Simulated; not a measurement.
**H_O in Al2O3 (R-3c), charge 0**

Wanted: the geometry of H_O at charge 0 in Al2O3 (R-3c), and the states that it brings. We take a cell of 80 host atoms with 1 O taken out and 1 H put in.

Program: an electronic-structure code. Level of theory: plane-wave PAW DFT, PBEsol; relaxation and single points of a defect supercell. Results are calculated unless marked as measured.

## 1. The structure

The cell holds 80 atoms: 32 Al, 47 O and 1 H. Cell: a = 10.278 Å, b = 10.278 Å, c = 10.278 Å, α = 55.3°, β = 55.3°, γ = 55.3°. It derives from Al2O3 (space group R-3c). Nearest the centre at fractional (0.625, 0.278, 0.472): H49 at 0.00 Å, Al2 at 1.86 Å, Al41 at 1.86 Å, Al53 at 1.97 Å, Al54 at 1.97 Å, O16 at 2.53 Å, O80 at 2.53 Å, O58 at 2.62 Å.

Screening for the image-charge correction: ε∞ = (3.29, 3.29, 3.26), ε0 = (9.66, 9.66, 11.75), from a response run on this crystal (DFPT, PBEsol) at that run's own cell.

The cell's shortest repeat is 9.5 Å.

The run is spin-polarised, with the moment locked to 1 μB.

## 2. Relaxing the atoms, PBEsol

Random displacements of about 0.05 Å break the site symmetry at the start, so that the relaxation can reach a distorted minimum if there is one. Forces are taken at one point at (¼, ¼, ¼). The electron count is odd, so at least one spin is unpaired; this run locks the moment at 1 μB.

The input, q0_M1.relax/input.yaml:

```yaml
crystal:
  lattice:
    - [4.77330533, 2.75586912, 8.67524507]
    - [-4.77330533, 2.75586912, 8.67524507]
    - [0.0, -5.51173823, 8.67524507]
  atoms:
    - { symbol: Al, position: [0.3239766, 0.3239766, 0.3239766] }
    - { symbol: Al, position: [0.4260234, 0.4260234, 0.4260234] }
    - { symbol: Al, position: [0.0739766, 0.0739766, 0.0739766] }
    - { symbol: Al, position: [0.1760234, 0.1760234, 0.1760234] }
    - { symbol: O, position: [0.22208415, 0.02791585, 0.375] }
    - { symbol: O, position: [0.47208415, 0.125, 0.27791585] }
    - { symbol: O, position: [0.02791585, 0.375, 0.22208415] }
    - { symbol: O, position: [0.375, 0.22208415, 0.02791585] }
    - { symbol: O, position: [0.125, 0.27791585, 0.47208415] }
    - { symbol: O, position: [0.27791585, 0.47208415, 0.125] }
    - { symbol: Al, position: [0.3239766, 0.3239766, 0.8239766] }
    - { symbol: Al, position: [0.4260234, 0.4260234, 0.9260234] }
    - { symbol: Al, position: [0.0739766, 0.0739766, 0.5739766] }
    - { symbol: Al, position: [0.1760234, 0.1760234, 0.6760234] }
    - { symbol: O, position: [0.22208415, 0.02791585, 0.875] }
    - { symbol: O, position: [0.47208415, 0.125, 0.77791585] }
    - { symbol: O, position: [0.02791585, 0.375, 0.72208415] }
    - { symbol: O, position: [0.375, 0.22208415, 0.52791585] }
    - { symbol: O, position: [0.125, 0.27791585, 0.97208415] }
    - { symbol: O, position: [0.27791585, 0.47208415, 0.625] }
    - { symbol: Al, position: [0.3239766, 0.8239766, 0.3239766] }
    - { symbol: Al, position: [0.4260234, 0.9260234, 0.4260234] }
    - { symbol: Al, position: [0.0739766, 0.5739766, 0.0739766] }
    - { symbol: Al, position: [0.1760234, 0.6760234, 0.1760234] }
    - { symbol: O, position: [0.22208415, 0.52791585, 0.375] }
    - { symbol: O, position: [0.47208415, 0.625, 0.27791585] }
    - { symbol: O, position: [0.02791585, 0.875, 0.22208415] }
    - { symbol: O, position: [0.375, 0.72208415, 0.02791585] }
    - { symbol: O, position: [0.125, 0.77791585, 0.47208415] }
    - { symbol: O, position: [0.27791585, 0.97208415, 0.125] }
    - { symbol: Al, position: [0.3239766, 0.8239766, 0.8239766] }
    - { symbol: Al, position: [0.4260234, 0.9260234, 0.9260234] }
    - { symbol: Al, position: [0.0739766, 0.5739766, 0.5739766] }
    - { symbol: Al, position: [0.1760234, 0.6760234, 0.6760234] }
    - { symbol: O, position: [0.22208415, 0.52791585, 0.875] }
    - { symbol: O, position: [0.47208415, 0.625, 0.77791585] }
    - { symbol: O, position: [0.02791585, 0.875, 0.72208415] }
    - { symbol: O, position: [0.375, 0.72208415, 0.52791585] }
    - { symbol: O, position: [0.125, 0.77791585, 0.97208415] }
    - { symbol: O, position: [0.27791585, 0.97208415, 0.625] }
    - { symbol: Al, position: [0.8239766, 0.3239766, 0.3239766] }
    - { symbol: Al, position: [0.9260234, 0.4260234, 0.4260234] }
    - { symbol: Al, position: [0.5739766, 0.0739766, 0.0739766] }
    - { symbol: Al, position: [0.6760234, 0.1760234, 0.1760234] }
    - { symbol: O, position: [0.72208415, 0.02791585, 0.375] }
    - { symbol: O, position: [0.97208415, 0.125, 0.27791585] }
    - { symbol: O, position: [0.52791585, 0.375, 0.22208415] }
    - { symbol: O, position: [0.875, 0.22208415, 0.02791585] }
    - { symbol: H, position: [0.625, 0.27791585, 0.47208415] }
    - { symbol: O, position: [0.77791585, 0.47208415, 0.125] }
    - { symbol: Al, position: [0.8239766, 0.3239766, 0.8239766] }
    - { symbol: Al, position: [0.9260234, 0.4260234, 0.9260234] }
    - { symbol: Al, position: [0.5739766, 0.0739766, 0.5739766] }
    - { symbol: Al, position: [0.6760234, 0.1760234, 0.6760234] }
    - { symbol: O, position: [0.72208415, 0.02791585, 0.875] }
    - { symbol: O, position: [0.97208415, 0.125, 0.77791585] }
    - { symbol: O, position: [0.52791585, 0.375, 0.72208415] }
    - { symbol: O, position: [0.875, 0.22208415, 0.52791585] }
    - { symbol: O, position: [0.625, 0.27791585, 0.97208415] }
    - { symbol: O, position: [0.77791585, 0.47208415, 0.625] }
    - { symbol: Al, position: [0.8239766, 0.8239766, 0.3239766] }
    - { symbol: Al, position: [0.9260234, 0.9260234, 0.4260234] }
    - { symbol: Al, position: [0.5739766, 0.5739766, 0.0739766] }
    - { symbol: Al, position: [0.6760234, 0.6760234, 0.1760234] }
    - { symbol: O, position: [0.72208415, 0.52791585, 0.375] }
    - { symbol: O, position: [0.97208415, 0.625, 0.27791585] }
    - { symbol: O, position: [0.52791585, 0.875, 0.22208415] }
    - { symbol: O, position: [0.875, 0.72208415, 0.02791585] }
    - { symbol: O, position: [0.625, 0.77791585, 0.47208415] }
    - { symbol: O, position: [0.77791585, 0.97208415, 0.125] }
    - { symbol: Al, position: [0.8239766, 0.8239766, 0.8239766] }
    - { symbol: Al, position: [0.9260234, 0.9260234, 0.9260234] }
    - { symbol: Al, position: [0.5739766, 0.5739766, 0.5739766] }
    - { symbol: Al, position: [0.6760234, 0.6760234, 0.6760234] }
    - { symbol: O, position: [0.72208415, 0.52791585, 0.875] }
    - { symbol: O, position: [0.97208415, 0.625, 0.77791585] }
    - { symbol: O, position: [0.52791585, 0.875, 0.72208415] }
    - { symbol: O, position: [0.875, 0.72208415, 0.52791585] }
    - { symbol: O, position: [0.625, 0.77791585, 0.97208415] }
    - { symbol: O, position: [0.77791585, 0.97208415, 0.625] }
  host:
    repeats: [2, 2, 2]
    atoms:
      - { symbol: Al, position: [0.6479532, 0.6479532, 0.6479532] }
      - { symbol: Al, position: [0.8520468, 0.8520468, 0.8520468] }
      # ... 8 more atoms of the perfect host
basis:
  ecutwfc: 420
  xc_grid: 2
hamiltonian:
  xc: pbesol
  pseudopotentials: { kind: paw, paw: { folder: soft_1 }, xc_functional: pbe }
kpoints:
  mp_grid: { grid: [1, 1, 1], shift: [0.25, 0.25, 0.25] }
magnetization:
  spin_polarized: true
  initial_magnetization: 1
  spin_locking: { lock_magnetization: hard }
scf:
  occupations: { method: fixed }
  max_iter: 100
output:
  forces: true
  charged_corrections:
    epsilon: [3.29, 3.29, 3.26]
    static_epsilon: [9.66, 9.66, 11.75]
    defect_position: [0.625, 0.277916, 0.472084]
relax:
  f_tol: 0.02
  max_steps: 80
  random_displacement: { amplitude: 0.05, seed: 3378 }
checkpoint:
  write: "../q0_M1.relax.run"
  compress: false
  write_wavefunctions: true
  write_every: 100000
```

Started as:

```
$ dft run input.yaml --threads 4 --pin off --max-ram 7536MiB --backend cpu --events-out ev --progress --plain --runs-dir out
```

Numbers of over 12 decimals in the logs are rounded to 6 here.

The program printed:

```text
[... repeated set-up lines and file paths are left out, and long positions are rounded to six places ...]
Engine: dft, aarch64-unknown-linux-gnu
Pseudopotentials: kind: paw
Pseudopotential: Al, paw, valence charge 3, recommended cutoff 420 eV (normal), soft_1/Al.paw
Pseudopotential: O, paw, valence charge 6, recommended cutoff 420 eV (normal), soft_1/O.paw
Pseudopotential: H, paw, valence charge 1, recommended cutoff 420 eV (normal), soft_1/H.paw
Functional definition: PBEsol
  exchange = pbesol_x
  correlation = pbesol_c
Crystal: 80 atoms, lattice volume = 684.717 Å³
Basis set: ecut = 420 eV, 13355 PW (Γ), exchange–correlation on 144×144×144 points (8 copies of the dense FFT grid, shifted against one another)
Bands: 270, of which v1, the nominal top of the filled ones, is band 190 counted from 1 (189 counted from 0)
Symmetry: 1 space group operations
k-points: 1
Non-local potential: Al, projectors of the file, l = 0: 2, l = 1: 2, l = 2: 1
Non-local potential: O, projectors of the file, l = 0: 2, l = 1: 2, l = 2: 1
Non-local potential: H, projectors of the file, l = 0: 2, l = 1: 1
PAW form: soft (Blöchl's): semilocal exchange-correlation on the pseudo side does not see the compensation charge
PAW frozen core: Al, regenerated for the run's functional, and the local potential with it (the file was generated under x = pbe(κ = 0.804, μ = 0.219515), c = pbe(β = 0.066725))
PAW frozen core: O, regenerated for the run's functional, and the local potential with it (the file was generated under x = pbe(κ = 0.804, μ = 0.219515), c = pbe(β = 0.066725))
PAW one-centre angular grid: Al, 110 points (default); XC on 64 Gauss nodes
PAW one-centre angular grid: O, 110 points (default); XC on 64 Gauss nodes
PAW one-centre angular grid: H, 110 points (default); XC on 64 Gauss nodes
Initial density: superposition of atomic densities (chi_scale 0.1, normalization cell, long waves kept (reshape's long-wave potential 0.27 eV rms))
Starting moments: Σ|m| = 1 μB on 80 of 80 sites
Initial wavefunctions: pseudopotential atomic-orbital guess
Functional: x = pbesol(κ = 0.804, μ = 0.123457), c = pbesol(β = 0.046)
SCF iter   1: F=—  HF=-43303.209289 eV  |F-HF|=—  |Δ(HF+E_count)|=         —  Δρ=5.86e-2 (↑5.80e-2 ↓5.86e-2)  dr2=8.90e1  dr2_m=1.04e-1  M=1.000 μB ∫|m|=1.006 μB  β_m=0.30  ethr=3.10e-3  ⟨swp⟩=4.0  Hψ=1664  notcnv=0  defer=154
preconditioner: auto → Resta (q_TF=auto, 2.472 Å⁻¹)  ε∞=3.3  [insulator: Δε(μ)=0.413 eV  Ē_g=18.187 eV  n_scr=174 (ndim 8)  ℏωp=27.6 eV  f_vac=0.000  ε∞_Penn≈3.3]
spin=Collinear: Resta preconditioning applied to the charge; magnetization (m = ρ↑ − ρ↓) channel mixes plain (no charge-response kernel on spin).
SCF iter   2: F=—  HF=-43284.249558 eV  |F-HF|=—  |Δ(HF+E_count)|=    1.90e1  Δρ=2.87e-2 (↑2.85e-2 ↓2.87e-2)  dr2=2.27e1  dr2_m=5.52e-2  M=1.000 μB ∫|m|=1.011 μB  β_m=0.43  ethr=3.10e-3  ⟨swp⟩=2.5  Hψ=908  notcnv=0  defer=153
SCF iter   3: F=—  HF=-43278.205776 eV  |F-HF|=—  |Δ(HF+E_count)|=    6.04e0  Δρ=1.22e-2 (↑1.22e-2 ↓1.21e-2)  dr2=2.16e0  dr2_m=6.70e-3  M=1.000 μB ∫|m|=1.025 μB  β_m=0.69  ethr=3.10e-3  ⟨swp⟩=2.0  Hψ=770  notcnv=0  defer=154
SCF iter   4: F=—  HF=-43277.787492 eV  |F-HF|=—  |Δ(HF+E_count)|=   4.18e-1  Δρ=1.04e-3 (↑1.04e-3 ↓9.85e-4)  dr2=2.00e-2  dr2_m=3.72e-4  M=1.000 μB ∫|m|=1.044 μB  β_m=0.82  ethr=5.69e-4  ⟨swp⟩=2.0  Hψ=620  notcnv=0  defer=157
SCF iter   5: F=—  HF=-43277.793707 eV  |F-HF|=—  |Δ(HF+E_count)|=   6.22e-3  Δρ=4.71e-4 (↑4.71e-4 ↓4.53e-4)  dr2=4.48e-3  dr2_m=1.88e-5  M=1.000 μB ∫|m|=1.041 μB  β_m=0.76  ethr=5.28e-6  ⟨swp⟩=2.5  Hψ=802  notcnv=0  defer=157
SCF iter   6: F=—  HF=-43277.793960 eV  |F-HF|=—  |Δ(HF+E_count)|=   2.53e-4  Δρ=1.88e-4 (↑1.87e-4 ↓1.88e-4)  dr2=7.11e-4  dr2_m=1.59e-6  M=1.000 μB ∫|m|=1.041 μB  β_m=0.75  ethr=1.18e-6  ⟨swp⟩=2.0  Hψ=818  notcnv=0  defer=157
SCF iter   7: F=—  HF=-43277.794054 eV  |F-HF|=—  |Δ(HF+E_count)|=   9.42e-5  Δρ=4.63e-5 (↑4.54e-5 ↓4.63e-5)  dr2=6.14e-5  dr2_m=5.52e-7  M=1.000 μB ∫|m|=1.041 μB  β_m=0.83  ethr=1.87e-7  ⟨swp⟩=2.0  Hψ=744  notcnv=0  defer=157
SCF iter   8: F=-43277.794092 eV  HF=-43277.794091 eV  |F-HF|=2.28e-7  |Δ(HF+E_count)|=   3.70e-5  Δρ=1.52e-5 (↑1.52e-5 ↓1.49e-5)  dr2=6.21e-6  dr2_m=1.35e-8  M=1.000 μB ∫|m|=1.041 μB  ethr=2.64e-9  ⟨swp⟩=3.5  Hψ=1307  notcnv=0
SCF 1 converged in 8 iterations: F = -43277.794092 eV  dr2 = 6.21e-6
  greatest PAW one-centre occupation: 0.867 electrons in one spin orbital (limit 2), on the O atom at site 17 (counted from 0), in its partial waves of l = 0
relax step   1: F+E_penalty+E_count = -43277.79409159 eV  Δ(F+E_penalty+E_count) = +0.000e0 eV  max|allowed force component| = 1.729e0 eV/Å  Δτ_max = 0.0000 Å  (8 SCF iters, dr2 threshold 1.00e-5 eV, accepted)
[... the SCF cycles and remarks between the steps are left out from here to the last step ...]
relax step   2: F+E_penalty+E_count = -43279.23954389 eV  Δ(F+E_penalty+E_count) = -1.445e0 eV  max|allowed force component| = 9.946e-1 eV/Å  Δτ_max = 0.0884 Å  (5 SCF iters, dr2 threshold 1.00e-4 eV, accepted)
relax step   3: F+E_penalty+E_count = -43279.80792692 eV  Δ(F+E_penalty+E_count) = -5.684e-1 eV  max|allowed force component| = 1.118e0 eV/Å  Δτ_max = 0.1662 Å  (6 SCF iters, dr2 threshold 6.18e-5 eV, accepted)
relax step   4: F+E_penalty+E_count = -43279.99262639 eV  Δ(F+E_penalty+E_count) = -1.847e-1 eV  max|allowed force component| = 5.152e-1 eV/Å  Δτ_max = 0.1410 Å  (5 SCF iters, dr2 threshold 1.00e-4 eV, accepted)
relax step   5: F+E_penalty+E_count = -43280.04442820 eV  Δ(F+E_penalty+E_count) = -5.180e-2 eV  max|allowed force component| = 1.400e-1 eV/Å  Δτ_max = 0.1203 Å  (5 SCF iters, dr2 threshold 5.63e-5 eV, accepted)
relax step   6: F+E_penalty+E_count = -43280.05410641 eV  Δ(F+E_penalty+E_count) = -9.678e-3 eV  max|allowed force component| = 7.625e-2 eV/Å  Δτ_max = 0.0322 Å  (6 SCF iters, dr2 threshold 1.45e-6 eV, accepted)
relax step   7: F+E_penalty+E_count = -43280.05605872 eV  Δ(F+E_penalty+E_count) = -1.952e-3 eV  max|allowed force component| = 3.631e-2 eV/Å  Δτ_max = 0.0149 Å  (6 SCF iters, dr2 threshold 4.29e-7 eV, accepted)
SCF iter   1: F=—  HF=-43280.056660 eV  |F-HF|=—  |Δ(HF+E_count)|=         —  Δρ=2.99e-4 (↑2.99e-4 ↓2.37e-4)  dr2=1.59e-3  dr2_m=5.04e-5  M=1.000 μB ∫|m|=1.044 μB  β_m=0.30  ethr=5.51e-6  ⟨swp⟩=5.0  Hψ=1001  notcnv=0  defer=157
SCF iter   2: F=—  HF=-43280.056452 eV  |F-HF|=—  |Δ(HF+E_count)|=   2.08e-4  Δρ=2.17e-4 (↑2.17e-4 ↓1.69e-4)  dr2=8.15e-4  dr2_m=2.80e-5  M=1.000 μB ∫|m|=1.044 μB  β_m=0.65  ethr=4.20e-7  ⟨swp⟩=1.5  Hψ=557  notcnv=0  defer=157
SCF iter   3: F=—  HF=-43280.056243 eV  |F-HF|=—  |Δ(HF+E_count)|=   2.09e-4  Δρ=3.63e-5 (↑3.63e-5 ↓3.23e-5)  dr2=2.28e-5  dr2_m=3.12e-7  M=1.000 μB ∫|m|=1.044 μB  β_m=0.62  ethr=2.15e-7  ⟨swp⟩=2.0  Hψ=677  notcnv=0  defer=153
SCF iter   4: F=—  HF=-43280.056709 eV  |F-HF|=—  |Δ(HF+E_count)|=   4.67e-4  Δρ=1.21e-5 (↑1.21e-5 ↓1.16e-5)  dr2=2.49e-6  dr2_m=2.63e-8  M=1.000 μB ∫|m|=1.044 μB  β_m=0.75  ethr=6.02e-9  ⟨swp⟩=2.0  Hψ=719  notcnv=0  defer=152
SCF iter   5: F=—  HF=-43280.056709 eV  |F-HF|=—  |Δ(HF+E_count)|=   2.64e-7  Δρ=2.36e-6 (↑2.15e-6 ↓2.36e-6)  dr2=1.16e-7  dr2_m=2.64e-9  M=1.000 μB ∫|m|=1.044 μB  β_m=0.79  ethr=6.57e-10  ⟨swp⟩=2.0  Hψ=665  notcnv=0  defer=152
iter 6 did not close the SCF: its close was put off for a magnetic moment that had not settled (scf_convergence_deferred on its scf_iter line)
SCF iter   6: F=-43280.056709 eV  HF=-43280.056709 eV  |F-HF|=2.01e-8  |Δ(HF+E_count)|=   6.39e-9  Δρ=1.39e-6 (↑1.39e-6 ↓1.30e-6)  dr2=3.25e-8  dr2_m=7.74e-10  M=1.000 μB ∫|m|=1.044 μB  β_m=0.72  ethr=2.64e-11  ⟨swp⟩=3.5  Hψ=1256  notcnv=0
SCF iter   7: F=-43280.056709 eV  HF=-43280.056709 eV  |F-HF|=1.53e-10  |Δ(HF+E_count)|=   4.36e-9  Δρ=3.93e-7 (↑3.93e-7 ↓3.12e-7)  dr2=2.21e-9  dr2_m=1.90e-10  M=1.000 μB ∫|m|=1.044 μB  ethr=8.57e-12  ⟨swp⟩=1.0  Hψ=1293  notcnv=0
SCF 8 converged in 7 iterations: F = -43280.056709 eV  dr2 = 2.21e-9
relax step   8: F+E_penalty+E_count = -43280.05670920 eV  Δ(F+E_penalty+E_count) = -6.505e-4 eV  max|allowed force component| = 1.615e-2 eV/Å  Δτ_max = 0.0091 Å  (7 SCF iters, accepted)
NSCF: frozen V_eff on 1 k-points
the band table was solved once a step of the walk had ended and its energy, with any forces and stress, was formed, with the checks that follow a solve (2825 applications of the Hamiltonian). They found nothing against the state; [...]
SCF converged after 7 iterations
Stability checked in part: among states of this total moment the steps that led to this state did not find it unstable. No probe was made; neither looks for a lower state of another moment (fixed_total_moment; see scf.lower_state_search)
Magnetization: 1.0000 μB (190.0000 up, 189.0000 down)
Absolute magnetization: 1.0467 μB (∫|ρ↑−ρ↓|, with the PAW one-centre terms)
Spin contamination: 0.0019 ħ² per cell (⟨S²⟩ above its minimum at these occupations)
Per-site moments (μB) at R_I (Å): [(0.000353934, 0.760459), (0.063111, 0.772788), (0.000138739, 0.766374), [... 77 left out ...]
Free energy (F): -43280.056709 eV
Harris-Foulkes:  -43280.056709 eV  (|F-HF|=1.53e-10)
Internal energy: -43280.056709 eV  (E = F + TS)
E sigma→0 (E₀):  -43280.056709 eV
Fermi energy:    12.729781 (↑ 12.729781, ↓ 7.372532) eV
--- Per-component energies (eV) ---
  E_band       = 423.775290
  E_kinetic    = 8937.076142
  E_local      = -15708.922124  (includes V_loc(G=0)·N_el)
  E_nonlocal   = 2776.552876
  E_hartree    = 5968.300444
  E_xc         = -4617.754816
  E_vxc        = -5334.615359  (∫ρ·V_xc dr)
  E_paw        = -22022.405904  (= ΣΔE_a)
  E_vpaw       = -2182.953591  (= ΣTr[D̂ρ^β])
  E_aug_tail   = 0.036254  (compensation charges beyond the density's cutoff)
  E_ewald      = -18615.210564
  E_core_change = 2.270982  (= ΣΔE_core)
  E_smearing   = -0.000000  (= −TS)
  E_closure    = 0.000000  (closes the sum)
  Σ components = -43280.056709   (vs F -43280.056709, Δ=0.00e0)
--- Forces (eV/Å), atoms counted from 1 ---
  atom   1  Al     0.00049128     0.00551591     0.00292645
  atom   2  Al    -0.00475926     0.00382474     0.00214626
  [... 13 atoms left out ...]
  atom  16  O     -0.00058323     0.00227884    -0.00171718
  [... 1 atom left out ...]
  atom  18  O      0.00666695    -0.00515460     0.00252129
  [... 22 atoms left out ...]
  atom  41  Al     0.00637367    -0.00305076     0.00698732
  [... 3 atoms left out ...]
  atom  45  O     -0.00420149     0.00024568     0.00477051
  [... 3 atoms left out ...]
  atom  49  H     -0.00353664     0.00527907    -0.00155976
  [... 3 atoms left out ...]
  atom  53  Al     0.00339317     0.00365258     0.00130575
  atom  54  Al     0.00645845    -0.00217751     0.01333885
  [... 3 atoms left out ...]
  atom  58  O      0.00627589    -0.00384112    -0.00100384
  [... 21 atoms left out ...]
  atom  80  O     -0.00215848    -0.00373471    -0.01614596
  max |Σ_I F_I| component: 1.69e-5 eV/Å
--- Band table (eV) ---
  k-point 0 ↑: bands = ["-11.6324", "-11.1141", "-10.6867", "-10.6643", [... 262 left out ...] "20.3804", "20.4812", "20.4959", "20.5631"]
  k-point 0 ↓: bands = ["-11.6255", "-11.1070", "-10.6807", "-10.6571", [... 262 left out ...] "20.4027", "20.5010", "20.5396", "20.5830"]
--- Relaxed structure (8 steps of the walk, 8 accepted, 0 SCFs on fresh bases) ---
  F+E_penalty+E_count = -43280.05670920 eV   max|allowed force component| = 1.615e-2 eV/Å
  atoms:
    - { symbol: Al, position: [0.321077, 0.322051, 0.324261] }
    - { symbol: Al, position: [0.417812, 0.423804, 0.428941] }
    [... 13 atoms left out ...]
    - { symbol: O, position: [0.473474, 0.127333, 0.773162] }
    [... 1 atom left out ...]
    - { symbol: O, position: [0.363399, 0.217482, 0.529026] }
    [... 22 atoms left out ...]
    - { symbol: Al, position: [0.836578, 0.324853, 0.320369] }
    [... 3 atoms left out ...]
    - { symbol: O, position: [0.719289, 0.032572, 0.375038] }
    [... 3 atoms left out ...]
    - { symbol: H, position: [0.660863, 0.279305, 0.465970] }
    [... 3 atoms left out ...]
    - { symbol: Al, position: [0.561462, 0.078568, 0.574192] }
    - { symbol: Al, position: [0.684443, 0.175468, 0.672271] }
    [... 3 atoms left out ...]
    - { symbol: O, position: [0.882163, 0.222055, 0.530164] }
    [... 21 atoms left out ...]
    - { symbol: O, position: [0.774528, 0.979100, 0.621795] }
```

Run time: 2.3 min. Hardware: 4 threads of Arm Neoverse V1, shared host; peak memory 2.2 GiB.

Relaxation path:

```
step  energy less that of the first step (eV)  largest force component (eV/Å)
   1                                   0.0000                          1.7288
   2                                  -1.4455                          0.9946
   3                                  -2.0138                          1.1183
   4                                  -2.1985                          0.5152
   5                                  -2.2503                          0.1400
   6                                  -2.2600                          0.0762
   7                                  -2.2620                          0.0363
   8                                  -2.2626                          0.0161
```

The atoms that moved most (Å, from the sites as typed, ahead of the random displacement, the mean shift of all atoms taken out):

```
atom      dx      dy      dz  length
 H49   0.169   0.135   0.274   0.349
 O18  -0.029  -0.052  -0.127   0.141
Al41   0.060   0.056   0.089   0.121
Al53  -0.077  -0.024  -0.063   0.103
 O58   0.039   0.006   0.085   0.094
 Al2  -0.024  -0.046  -0.062   0.081
Al54   0.047   0.041   0.039   0.074
Al14  -0.031  -0.041  -0.029   0.059
```

The largest force component ends at 0.0161 eV/Å, within the tolerance of 0.02 eV/Å. The energy fell by 2.26 eV, counted from the randomly displaced start.

Neighbours of H49 at the end:

```
atom  distance (Å)
Al41         1.677
Al54         1.847
 Al2         2.193
Al53         2.243
 O58         2.387
 O80         2.420
 O65         2.523
 O57         2.610
 O16         2.649
```

[end of part 1 of 2]

[Logs are printed without paths, hosts, clocks, repeated set-up lines and the standing remarks that a program may print on its own settings, such as how far it seeks lower states.]

[Hosts, paths, dates, database ids (printed as entryN), source tags and the programs' standing remarks are cut or masked in the printed files.]

[A defect's name tells the site on which it was built; relaxed atoms can leave that site.]

[For some hosts the program warned that the k-mesh of the response run may be too coarse for force constants and the static dielectric constant; such warnings are not shown here.]
